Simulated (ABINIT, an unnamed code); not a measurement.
# BeS (F-43m): G0W0 with ABINIT, start to end, part 3 of 3

Aim: the G0W0 gap of BeS (F-43m) on PBE, step by step.

ABINIT 10.8.3.22 (patched build); PBE and many-body steps on it, plane waves. Known limits of the many-body steps: not at the basis limit; coarse k mesh.

So far. Step 4 (Empty states on the mesh, 4×4×4 mesh, 98 bands): On this mesh the gap is 3.114 eV. Step 5 (Screening, 4×4×4 mesh, 90 bands, screening to 217.7 eV): Local fields lower ε∞ by 14 %. On a Γ-centred mesh this coarse the value itself is usually too large, while a short band sum pulls it down.

The database entry behind the starting cell differs from later determinations by our own check (0.1 to 0.3 % short, probably kX units), so it need not match the best structure at ambient conditions.

**6. Self-energy, 4×4×4 mesh, 90 bands, screening to 217.7 eV**

The self-energy is evaluated for the states that the input lists, and the levels follow from it, in one-shot runs by the linearised quasiparticle equation.

This step: G0W0 on PBE, plane waves, norm-conserving pseudopotentials.

File run.abi:

```
acell 3*1.0 Angstrom
rprim 
  0.000000000000 2.425000000000 2.425000000000
  2.425000000000 -0.000000000000 2.425000000000
  2.425000000000 2.425000000000 -0.000000000000
ntypat 2
znucl 4 16
natom 2
typat 1 2
xred 
  0.000000000000 0.000000000000 0.000000000000
  0.250000000000 0.250000000000 0.250000000000
pp_dirpath "pseudos"
pseudos "Be.upf, S.upf"
ecut 38
ngkpt 4 4 4
nshiftk 1
shiftk 0 0 0
kptopt 1
chksymbreak 0
istwfk *1
occopt 1
irdwfk 1
optdriver 4
nband 90
gwcalctyp 0
ecutsigx 38
symsigma 1
nkptgw 2
kptgw 
  0.0000000000 0.0000000000 0.0000000000
  0.5000000000 0.5000000000 0.0000000000
bdgw 
  3 8
  4 7
ecuteps 8
irdscr 1
ppmodel 1
indata_prefix "in"
outdata_prefix "out"
tmpdata_prefix "tmp"
```

Command:

```sh
$ abinit run.abi > log
```

Numbers of over 12 decimals in the logs are rounded to 6 here.

What it wrote:

```text
.Version 10.8.3.22 of ABINIT. v10.8.2 released Aug 2026.

 Symmetries : space group F-4 3 m (#216); Bravais cF (face-center cubic)
[... echo of the input left out ...]
== DATASET  1 ==================================================================
-   mpi_nproc: 1, omp_nthreads: -1 (-1 if OMP is not activated)

--- !DatasetInfo
iteration_state: {dtset: 1, }
dimensions: {natom: 2, nkpt: 8, mband: 90, nsppol: 1, nspinor: 1, nspden: 1, mpw: 2180, }
cutoff_energies: {ecut:  38.0, pawecutdg:  -1.0, }
electrons: {nelect:   1.00000000E+01, charge:   0.00000000E+00, occopt:   1.00000000E+00, tsmear:   1.00000000E-02, }

 SIGMA: Calculation of the GW corrections

 Based on a program developped by R.W. Godby, V. Olevano, G. Onida, and L. Reining.
 Incorporated in ABINIT by V. Olevano, G.-M. Rignanese, and M. Torrent.
.Using double precision arithmetic ; gwpc =  8

[... cell and pseudopotentials left out ...]
--------------------------------------------------------------------------------

 ==== K-mesh for the wavefunctions ====
 Number of points in the irreducible wedge :     8
[... list of points left out ...]
 Together with 24 symmetry operations and time-reversal symmetry
 yields    64 points in the full Brillouin Zone.

 ==== Q-mesh for screening function ====
 Number of points in the irreducible wedge :     8
[... list of points left out ...]
 Together with 24 symmetry operations and time-reversal symmetry
 yields    64 points in the full Brillouin Zone.

 vcoul_init : cutoff-mode = AUXILIARY_FUNCTION
 q-points for optical limit:   1
     1)      0.000010    0.000020    0.000030
 setmesh: FFT mesh size selected  =    36x   36x   36
          total number of points  =        46656

 Number of electrons calculated from density =   10.0000; Expected =   10.0000
 average of density, n =  0.051956
 r_s =    1.6625
 omega_plasma =   21.9874 [eV]

 === KS Band Gaps ===
  >>>> For spin  1
   Minimum direct gap =   5.6639 [eV], located at k-point      :   0.0000  0.0000  0.0000
   Fundamental gap    =   3.1135 [eV], Top of valence bands at :   0.0000  0.0000  0.0000
                                       Bottom of conduction at :   0.5000  0.5000  0.0000
 SIGMA fundamental parameters:
 PLASMON POLE MODEL  1
 number of plane-waves for SigmaX                 2109
 number of plane-waves for SigmaC and W            181
 number of plane-waves for wavefunctions          2109
 number of bands                                    90
 number of independent spin polarizations            1
 number of spinorial components                      1
 number of k-points in IBZ                           8
 number of q-points in IBZ                           8
 number of symmetry operations                      24
 number of k-points in BZ                           64
 number of q-points in BZ                           64
 number of frequencies for dSigma/dE                 9
 frequency step for dSigma/dE [eV]                0.25
 number of omega for Sigma on real axis              0
 max omega for Sigma on real axis  [eV]           0.00
 zcut for avoiding poles [eV]                     0.10

 EPSILON^-1 parameters (SCR file):
 dimension of the eps^-1 matrix on file            181
 dimension of the eps^-1 matrix used               181
 number of plane-waves for wavefunctions          2109
 number of bands                                    90
 number of q-points in IBZ                           8
 number of frequencies                               2
 number of real frequencies                          1
 number of imag frequencies                          1

 matrix elements of self-energy operator (all in [eV])

 Perturbative Calculation

--- !SelfEnergy_ee
iteration_state: {dtset: 1, }
kpoint     : [   0.000,    0.000,    0.000, ]
spin       : 1
KS_gap     :    5.664
QP_gap     :    7.506
Delta_QP_KS:    1.843
data: !SigmaeeData |
     Band     E0 <VxcDFT>   SigX SigC(E0)      Z dSigC/dE  Sig(E)    E-E0       E
        3   3.822 -13.734 -16.694   1.649   0.794  -0.260 -14.775  -1.041   2.781
        4   3.822 -13.734 -16.694   1.649   0.794  -0.260 -14.775  -1.041   2.781
        5   3.822 -13.734 -16.694   1.649   0.794  -0.260 -14.775  -1.041   2.781
        6   9.486 -11.063  -5.752  -4.323   0.811  -0.234 -10.262   0.802  10.287
        7   9.486 -11.063  -5.752  -4.323   0.811  -0.234 -10.262   0.802  10.287
        8   9.486 -11.063  -5.752  -4.323   0.811  -0.234 -10.262   0.802  10.287

--- !SelfEnergy_ee
iteration_state: {dtset: 1, }
kpoint     : [   0.500,    0.500,    0.000, ]
spin       : 1
KS_gap     :    5.752
QP_gap     :    7.294
Delta_QP_KS:    1.542
data: !SigmaeeData |
     Band     E0 <VxcDFT>   SigX SigC(E0)      Z dSigC/dE  Sig(E)    E-E0       E
        4   1.183 -12.598 -16.427   2.335   0.784  -0.275 -13.769  -1.171   0.012
        5   1.183 -12.598 -16.427   2.335   0.784  -0.275 -13.769  -1.171   0.012
        6   6.935  -9.342  -5.026  -3.866   0.824  -0.213  -8.971   0.371   7.306
        7   8.740 -10.497  -5.690  -4.072   0.817  -0.224  -9.896   0.601   9.341

== END DATASET(S) ==============================================================
================================================================================

 -outvars: echo values of variables after computation  --------
           etotal      0.0000000000E+00
            nband          90
             nkpt           8
          spgroup         216
 [... the other variables as echoed above ...]

 Calculation completed.
```

Numbers from this step:

```yaml
g0w0_gap_on_the_points_computed: 4.525 eV
starting_gap_on_the_mesh: 3.114 eV
k_of_the_valence_top: 0, 0, 0
k_of_the_conduction_bottom: 0.5, 0.5, 0
z_at_the_valence_top: 0.794
z_at_the_conduction_bottom: 0.824
least_direct_g0w0_gap_on_the_computed_points: 7.294 eV
```

The gap on the mesh goes from 3.11 eV to 4.53 eV, a correction of +1.41 eV.

Limits: finite bands, cutoff and mesh; coarse k mesh. v1 is the top filled band, c1 the lowest empty one. The levels before and after the correction (eV, zero at the valence-band top of each column):

```tsv
	conduction bottom	valence top
Kohn-Sham	3.11	0.00
G0W0	4.53	0.00
```

```tsv
	level	energy (eV)
Kohn-Sham	Γ v3-v1	0.000
Kohn-Sham	Γ c1-c3	5.664
Kohn-Sham	(0.5 0.5 0) v2-v1	-2.638
Kohn-Sham	(0.5 0.5 0) c1	3.114
Kohn-Sham	(0.5 0.5 0) c2	4.918
G0W0	Γ v3-v1	0.000
G0W0	Γ c1-c3	7.506
G0W0	(0.5 0.5 0) v2-v1	-2.769
G0W0	(0.5 0.5 0) c1	4.525
G0W0	(0.5 0.5 0) c2	6.560
```

**8. What came out**

| Quantity | Value |
| --- | --- |
| PBE gap | 3.11 eV, indirect |
| G0W0 gap on the mesh | 4.53 eV |
| GW settings | 4×4×4 mesh, 90 bands, screening to 217.7 eV, Godby-Needs plasmon pole |
| known limits | not at the basis limit; coarse k mesh |

What this shows: G0W0 moves the gap on the mesh from 3.11 eV to 4.53 eV (+1.41 eV), with Z of 0.79 and 0.82 at the edges. Local fields lower the RPA ε∞ on this mesh from 6.64 to 5.74; a Γ-centred mesh this coarse tends to raise both, most where the direct gap is narrow, while a short band sum lowers them. Only 2 of the mesh's irreducible points were corrected, so a valley elsewhere could overtake. Bands and cutoff are finite, so the gap is not at the basis limit. The miss can reach some tenths of an eV and take either sign; the mesh is an error of its own. In the G0W0 run levels were corrected at 2 k points alone, so a gap called «on the mesh» is the least over those, and an edge elsewhere would be missed. The 4×4×4 mesh is coarse for this cell, which bears on the long-range parts of exchange and screening.

[Paths, hosts, dates, memory and timing lines, banners, echoed tables and standing remarks are left out of the program output.]

[Logs are printed without paths, hosts, clocks, repeated set-up lines and the standing remarks that a program may print on its own settings, such as how far it seeks lower states.]

[Runs of the session that timed out or met a known fault of the program may be left out.]

[Hosts, paths, dates, database ids (printed as entryN), source tags and the programs' standing remarks are cut or masked in the printed files.]

[G0W0 gaps are taken among the corrected bands and points alone; a level outside them can change the order at an edge.]

[Where the unnamed code stands beside ABINIT at settings called matched, ABINIT's density can come from a denser mesh and the files from another edition; pairs whose starting gaps differed by over 0.03 eV were left out, so agreement reads better than it is.]
